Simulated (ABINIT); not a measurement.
TlCl (Pm-3m): how ε∞ follows the gap

The empty bands of TlCl (Pm-3m) are shifted up rigidly by Δ, and ε∞ is computed for each shift.

The structure is cubic, space group Pm-3m (No. 221). The conventional cell has a = 3.834 Å, b = 3.834 Å, c = 3.834 Å, α = 90.00°, β = 90.00°, γ = 90.00°. Tl on site a is surrounded by 8 Cl at 3.32 Å. Cl on site b is surrounded by 8 Tl at 3.32 Å.

Method: ABINIT 10.8.3, PBE, independent particles, k-mesh 9×9×9, Lorentzian half width 0.04 eV.

Launch of the response step: `optic optic.abi`. The series took 54 s in all, its band step included, on 4 threads of Intel(R) Xeon(R) Processor @ 2.70GHz, on a shared host.

```tsv
Δ (eV)	ε∞
0.00	?
0.40	5.536
0.80	5.260
1.20	5.020
1.60	4.809
2.00	4.621
```

With one effective transition at E₀ and fixed dipole strength, ε∞ − 1 = A/(E₀ + Δ), so 1/(ε∞ − 1) is linear in Δ.

Working, on the rows shown:

| x = Δ (eV) | y = 1/(ε∞ − 1) |
| --- | --- |
| 0.4 | 0.220459 |
| 0.8 | 0.234742 |
| 1.2 | 0.248756 |
| 1.6 | 0.262536 |
| 2 | 0.276167 |

Means: x̄ = 1.2, ȳ = 0.24853. Σ(x − x̄)(y − ȳ) = 0.05568, Σ(x − x̄)² = 1.6. Slope = 0.05568 / 1.6 = 0.0348; intercept = ȳ − slope · x̄ = 0.20677. Turned back into ε∞, the line misses the rows shown by at most 0.0048.

Q: Predict the last column of the withheld row from the fit.

A: At x = 0 the line gives y = 0.20677, that is 5.836. The run gave 5.856, so the extrapolation is off by 0.02, 1.6 % of the range in the table.

Refitted with all rows, the slope is 0.0351 and the intercept 0.20633. These give E₀ = intercept/slope = 5.9 eV, far above the least direct gap of 2.37 eV: most of the screening comes from transitions well over the edge. Over the first step ε∞ falls by 14 % per eV. The cell comes from an older database entry, whose edges can be off by a per cent or so. Excitons are left out and so are local fields. The values come from a sum over the points of one k-mesh and carry its error, which grows as the direct gap shrinks. Spin-orbit coupling is left out.

[Logs are printed without paths, hosts, clocks, repeated set-up lines and the standing remarks that a program may print on its own settings, such as how far it seeks lower states.]
